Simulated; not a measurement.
# The substitutional impurity Cu_Zn in ZnO (P6_3mc) at charge −1, part 2 of 2

One charge state (−1) of a substitutional impurity in ZnO (P6_3mc), run in a cell of 72 host atoms with 1 Zn taken out and 1 Cu put in.

Plane-wave PAW DFT, r2SCAN; relaxation and single points of a defect supercell at fixed charge in a uniform background.

So far: The structure; Geometry, r2SCAN.

### 3. Levels and charges at this geometry

Level of this step: plane-wave PAW DFT, r2SCAN; single point of a charged defect supercell on the structure relaxed with r2SCAN; PAW set soft_1.

The relaxed structure is kept and the sampling changed to a 2×2×2 shifted mesh. This run also reports how far each state near the gap is spread.

The sampling is now a 2×2×2 shifted mesh.

File qm1.point/input.yaml:

```yaml
crystal:
  checkpoint: "../qm1.relax.run"
  host: checkpoint
total_charge: -1
basis:
  ecutwfc: 500
  xc_grid: 2
hamiltonian:
  xc: r2scan
  pseudopotentials: { kind: paw, paw: { folder: soft_1 } }
kpoints:
  mp_grid: { grid: [2, 2, 2], shift: [0.5, 0.5, 0.5] }
scf:
  occupations: { method: fermi_dirac, width: 0.01 }
  max_iter: 80
output:
  forces: true
  eigenvalues: true
  charged_corrections:
    epsilon: [5.3, 5.3, 5.34]
    static_epsilon: [10.07, 10.07, 10.93]
    defect_position: [0.444444, 0.555556, 0.500209]
  eigenstates: { localisation: true }
  populations: true
  band_densities: [{ bands: [v1, v1] }, { bands: [c1, c1] }]
  write_density: true
  write_potential: true
  volumetric_format: npy
checkpoint:
  read: "../qm1.relax.run"
  write: "../qm1.point.run"
  compress: false
  write_wavefunctions: false
  write_every: 100000
```

On the command line:

```
> dft run input.yaml --threads 8 --pin off --max-ram 15073MiB --backend cpu --events-out ev --progress --plain --runs-dir out
```

Numbers of over 12 decimals in the logs are rounded to 6 here.

The log of the run:

```text
[...]
crystal.checkpoint: the structure is that of <dir>, a `relax` run, at its step 9: its result, under r2scan at a charge of -1 e; 72 atoms read, 0 with a starting moment; crystal.structure_sha256 for this input is
[...]
Crystal: 72 atoms, lattice volume = 850.248 Å³
Basis set: ecut = 500 eV, 21561 PW (Γ), exchange–correlation on 144×144×160 points (8 copies of the dense FFT grid, shifted against one another)
Bands: 400, of which v1, the nominal top of the filled ones, is band 328 counted from 1 (327 counted from 0)
Symmetry: 1 space group operations
[...]
k-points: 4 of 8 (time reversal used)
[...]
SCF iter  11: F=-143512.116619 eV  HF=-143512.116619 eV  |F-HF|=8.60e-8  |Δ(HF+E_count)|=   1.07e-7  Δρ=3.13e-6  dr2=7.97e-8  dr2_τ=1.66e-9  ethr=1.52e-11  ⟨swp⟩=12.0  Hψ=12217  notcnv=0
SCF 1 converged in 11 iterations: F = -143512.116619 eV  dr2 = 7.97e-8
[...]
SCF converged after 11 iterations
Free energy (F): -143512.116619 eV
[...]
Internal energy: -143512.116619 eV  (E = F + TS)
E sigma→0 (E₀):  -143512.116619 eV
Fermi energy:    8.751533 eV
[...]
--- Forces (eV/Å), atoms counted from 1 ---
  atom   1  Zn    -0.00511922     0.00074061     0.00122816
  atom   2  Zn     0.00908054    -0.01490257     0.00236854
  [... 8 atoms left out ...]
  atom  11  O      0.03633088     0.05308036     0.02987817
  [... 1 atom left out ...]
  atom  13  Zn    -0.02821934    -0.01733476     0.03293946
  [... 19 atoms left out ...]
  atom  33  Zn    -0.00946686     0.00217077    -0.01042448
  [... 1 atom left out ...]
  atom  35  O     -0.03970024     0.01651549     0.01862310
  [... 2 atoms left out ...]
  atom  38  Cu     0.03351013    -0.03495859     0.00122334
  [... 1 atom left out ...]
  atom  40  O     -0.02784204    -0.00180729    -0.06969749
  atom  41  Zn    -0.01372401     0.00507606    -0.02532585
  [... 1 atom left out ...]
  atom  43  O      0.00698428    -0.03079686     0.03448974
  [... 18 atoms left out ...]
  atom  62  Zn     0.02003089     0.00435221     0.01422969
  [... 7 atoms left out ...]
  atom  70  Zn     0.02504545     0.00159952     0.01631397
  [... 2 atoms left out ...]
  max |Σ_I F_I| component: 2.63e-2 eV/Å
[...]
F Makov-Payne    = n/a  (the rows are of the electrons' constant alone; dft place-levels tells what screens the charge)
[...]
--- Band table (eV) ---
[...]
[... further k-points left out ...]
--- Löwdin populations: 72 sites ---
  site symbol       q [e]
     0     Zn     10.5243
     1     Zn     10.5221
  [... 8 atoms left out ...]
    10      O      7.2659
  [... 1 atom left out ...]
    12     Zn     10.5267
  [... 19 atoms left out ...]
    32     Zn     10.5250
  [... 1 atom left out ...]
    34      O      7.2953
  [... 2 atoms left out ...]
    37     Cu     18.2837
  [... 1 atom left out ...]
    39      O      7.2693
    40     Zn     10.5247
  [... 1 atom left out ...]
    42      O      7.2947
  [... 18 atoms left out ...]
    61     Zn     10.5231
  [... 7 atoms left out ...]
    69     Zn     10.5232
  [... 2 atoms left out ...]
  spilling = 0.009174 (of n_electrons = 656.000000)
--- Band densities, each state counted as filled ---
  window                                       electrons  max residual (eV)  cut levels
  bands: [v1, v1]                               2.000000             1.8e-9           0
  bands: [c1, c1]                               2.000000             1.1e-5           0
```

The job ended after 1.7 min (8 threads of Arm Neoverse V2, shared host; peak memory 7.7 GiB; 13 min of CPU time).

The column dr2 measures how far the density is from self-consistency, as an energy; F and HF (Harris–Foulkes) agree once it is small.

Under r2SCAN at a 2×2×2 shifted mesh the largest force component on this structure is 0.07 eV/Å.

From eigenstates.tsv, first k-point; energies on the run's zero. The participation number counts the atoms that a state is spread over, of 72; bands count from 0.

| spin | band | energy (eV) | occupation | participation | largest share on | share |
| --- | --- | --- | --- | --- | --- | --- |
| both | 322 | 6.694 | 2.00 | 58.6 | O43 | 0.04 |
| both | 323 | 7.826 | 2.00 | 1.2 | Cu38 | 0.90 |
| both | 324 | 7.903 | 2.00 | 1.4 | Cu38 | 0.85 |
| both | 325 | 8.221 | 2.00 | 1.6 | Cu38 | 0.79 |
| both | 326 | 8.326 | 2.00 | 1.5 | Cu38 | 0.80 |
| both | 327 | 8.473 | 2.00 | 1.9 | Cu38 | 0.71 |
| both | 328 | 9.593 | 0.00 | 69.1 | Cu38 | 0.03 |
| both | 329 | 10.421 | 0.00 | 59.7 | O23 | 0.02 |
| both | 330 | 10.468 | 0.00 | 59.4 | Zn34 | 0.02 |
| both | 331 | 10.736 | 0.00 | 69.8 | O4 | 0.02 |
| both | 332 | 11.341 | 0.00 | 58.7 | O19 | 0.03 |

Under r2SCAN at the first k-point of a 2×2×2 shifted mesh, the highest filled state is spread over 2 of 72 atoms, and the lowest empty one, 1.12 eV above it, is spread over 69 of 72 atoms.

Löwdin populations of the atoms near the centre, and their excess over far atoms of the same element, which can also hold differences between inequivalent host sites (the log counts sites from 0):

| atom | distance from the centre (Å) | electrons | excess |
| --- | --- | --- | --- |
| Cu38 | 0.42 | 18.284 | - |
| O35 | 1.98 | 7.295 | -0.027 |
| O43 | 1.98 | 7.295 | -0.027 |
| O40 | 2.14 | 7.269 | -0.053 |
| O11 | 2.15 | 7.266 | -0.056 |
| Zn13 | 3.14 | 10.527 | 0.004 |
| Zn41 | 3.15 | 10.525 | 0.002 |
| Zn33 | 3.16 | 10.525 | 0.002 |

Smooth density of the highest filled band in the ac plane at fractional y = 0.556, through the centre, with atoms of Zn and O and Cu within 0.45 Å of it.

Ten steps, logarithmic in the rise over the least value, from '_' (0.0 Å⁻³) to '@' (2.8 Å⁻³), each cell a mean:
```
______________________________________________________
______________________________________________________
______________________________________________________
______________________________________________________
______________________________________________________
____________________..::::____________________________
____________________..----..__________________________
______..________________--::..________________________
______________________________________________________
________________..::..====::__________________________
______________..::==**@@%%--__________________________
______..________..::%%@@##..__________________________
__________________::++++==::__________________________
____________________..________________________________
______________________________________________________
______________________________________________________
______________________________________________________
______________________________________________________
______________________________________________________
______________________________________________________
______________________________________________________
______________________________________________________
______________________________________________________
______________________________________________________
```
Columns run along a (9.7 Å), rows up along c (10.4 Å). Atoms in or near the plane, at fractional coordinates: Zn at (0.11, 0.00), O at (0.11, 0.19), Zn at (0.11, 0.50), O at (0.11, 0.69), Zn at (0.45, 0.99), O at (0.45, 0.18), Cu at (0.40, 0.52), O at (0.45, 0.71), Zn at (0.78, 0.00), O at (0.78, 0.19), Zn at (0.77, 0.50), O at (0.78, 0.69).

Smooth density of the lowest empty band in the ac plane at fractional y = 0.556, through the centre, with atoms of Zn and O and Cu within 0.45 Å of it.

Values in Å⁻³, 13 rows by 16 columns, each cell a mean:
```
0.00 0.00 0.00 0.00 0.00 0.00 0.00 0.00 0.00 0.00 0.00 0.00 0.00 0.00 0.00 0.00
0.00 0.00 0.00 0.00 0.00 0.00 0.00 0.00 0.00 0.00 0.00 0.00 0.00 0.00 0.00 0.00
0.00 0.00 0.00 0.00 0.00 0.00 0.00 0.00 0.00 0.00 0.00 0.00 0.00 0.00 0.00 0.00
0.00 0.01 0.01 0.00 0.00 0.00 0.01 0.03 0.01 0.00 0.00 0.00 0.02 0.01 0.00 0.00
0.00 0.01 0.01 0.00 0.00 0.00 0.00 0.01 0.00 0.00 0.00 0.00 0.01 0.00 0.00 0.00
0.00 0.00 0.00 0.00 0.00 0.00 0.08 0.06 0.00 0.00 0.00 0.00 0.00 0.00 0.00 0.00
0.00 0.00 0.00 0.00 0.00 0.01 0.11 0.03 0.00 0.00 0.00 0.00 0.00 0.00 0.00 0.00
0.00 0.00 0.00 0.00 0.00 0.00 0.00 0.00 0.00 0.00 0.00 0.00 0.00 0.00 0.00 0.00
0.00 0.00 0.00 0.00 0.00 0.00 0.00 0.00 0.00 0.00 0.00 0.00 0.00 0.00 0.00 0.00
0.00 0.00 0.00 0.00 0.00 0.00 0.00 0.00 0.00 0.00 0.00 0.00 0.00 0.00 0.00 0.00
0.00 0.02 0.02 0.00 0.00 0.00 0.01 0.02 0.00 0.00 0.00 0.00 0.02 0.01 0.00 0.00
0.00 0.00 0.00 0.00 0.00 0.00 0.00 0.00 0.00 0.00 0.00 0.00 0.00 0.00 0.00 0.00
0.00 0.00 0.00 0.00 0.00 0.00 0.00 0.00 0.00 0.00 0.00 0.00 0.00 0.00 0.00 0.00
```
Columns run along a (9.7 Å), rows up along c (10.4 Å). Atoms in or near the plane, at fractional coordinates: Zn at (0.11, 0.00), O at (0.11, 0.19), Zn at (0.11, 0.50), O at (0.11, 0.69), Zn at (0.45, 0.99), O at (0.45, 0.18), Cu at (0.40, 0.52), O at (0.45, 0.71), Zn at (0.78, 0.00), O at (0.78, 0.19), Zn at (0.77, 0.50), O at (0.78, 0.69).

Electrostatic potential energy in the ac plane at fractional y = 0.556, through the centre, with atoms of Zn and O and Cu within 0.45 Å of it. With pseudopotentials it is smooth inside the atoms' cores, unlike the true potential.

Ten even steps from '0' (-51 eV) to '9' (12 eV), each cell a mean:
```
840026999840016999841026999
975468999975468999986578999
999999999999899999999999999
999999999999999999999999999
999999999999999999999999999
998899878997679988998899888
974359988983247988984358988
973248999984348999973248999
996579999998789999996579999
998889999865799999998899999
963248999610269999863258999
830016998500169999730026999
841026999742489999840027999
985568999988999999975579999
999999999999999999999999999
999999999999999999999999999
999999999999999989999999989
998899888999899878998899888
974359888984369988974358988
963248999963248999973248999
986579999985579999996579999
998889999998899999998789999
963248999974358999963247999
830016999840016999830016999
```
Columns run along a (9.7 Å; values clipped at the 3rd and 97th percentile), rows up along c (10.4 Å). Atoms in or near the plane, at fractional coordinates: Zn at (0.11, 0.00), O at (0.11, 0.19), Zn at (0.11, 0.50), O at (0.11, 0.69), Zn at (0.45, 0.99), O at (0.45, 0.18), Cu at (0.40, 0.52), O at (0.45, 0.71), Zn at (0.78, 0.00), O at (0.78, 0.19), Zn at (0.77, 0.50), O at (0.78, 0.69).

From the caveats of place-levels on the r2SCAN run of this state at a 2×2×2 shifted mesh, each cut to its opening words:

- charge −1: a band-filling correction moves a carrier to the host's band edge, which changes its energy by -0.432 eV

### 4. What came out

```
charge                                                                 : −1
total moment                                                           : none, the run has no spin polarisation
energy gained in the first finished relaxation of this state as set up : 1.30 eV, from the randomly displaced start
largest displacement from the ideal sites                              : 0.42 Å
neighbours of Cu38                                                     : O 1.94, O 1.95, O 2.23, O 2.25, Zn 2.76, Zn 2.93, Zn 2.95 Å
move of Cu38 off its site                                              : 0.42 Å
highest filled state at the first k-point                              : spread over 2 of 72 atoms
lowest empty state at the first k-point                                : 1.12 eV above it, spread over 69 of 72 atoms
```

In words: At charge −1 the cell relaxes by 1.30 eV from its start (a figure that depends in part on that start) in its first finished relaxation; after the last one (r2SCAN) atoms stand up to 0.42 Å from the ideal sites; at the first k-point the highest filled state is spread over 2 of 72 atoms and the lowest empty one lies 1.12 eV above it. place-levels (r2SCAN) holds charge −1 at 0 μB (lowest) and 2 μB (0.76 eV over the lowest), and puts (0/−1) at 1.23 eV (with band filling) above the valence top, with a gap of 1.23 eV. The energy fell by 1.300 eV from the randomly displaced start; against the sites as typed, Cu38 ends farthest off, by 0.42 Å, once the mean shift is taken out. Against a neutral run at the same places, place-levels reads the difference in charge as narrow (0.97 Å where it is widest against the cell, wide from 1.46 Å); the carrier so read can be that of either run. Under r2SCAN at a 2×2×2 shifted mesh, the place-levels run that reads this state adds a band-filling term of -0.43 eV, which it does where it finds carriers beyond a band edge of the host. Limits: r2SCAN makes the gap too small and tends to spread out bound carriers.

[Logs are printed without paths, hosts, clocks, repeated set-up lines and the standing remarks that a program may print on its own settings, such as how far it seeks lower states.]

[Hosts, paths, dates, database ids (printed as entryN), source tags and the programs' standing remarks are cut or masked in the printed files.]

[A defect's name tells the site on which it was built; relaxed atoms can leave that site.]

[For some hosts the program warned that the k-mesh of the response run may be too coarse for force constants and the static dielectric constant; such warnings are not shown here.]
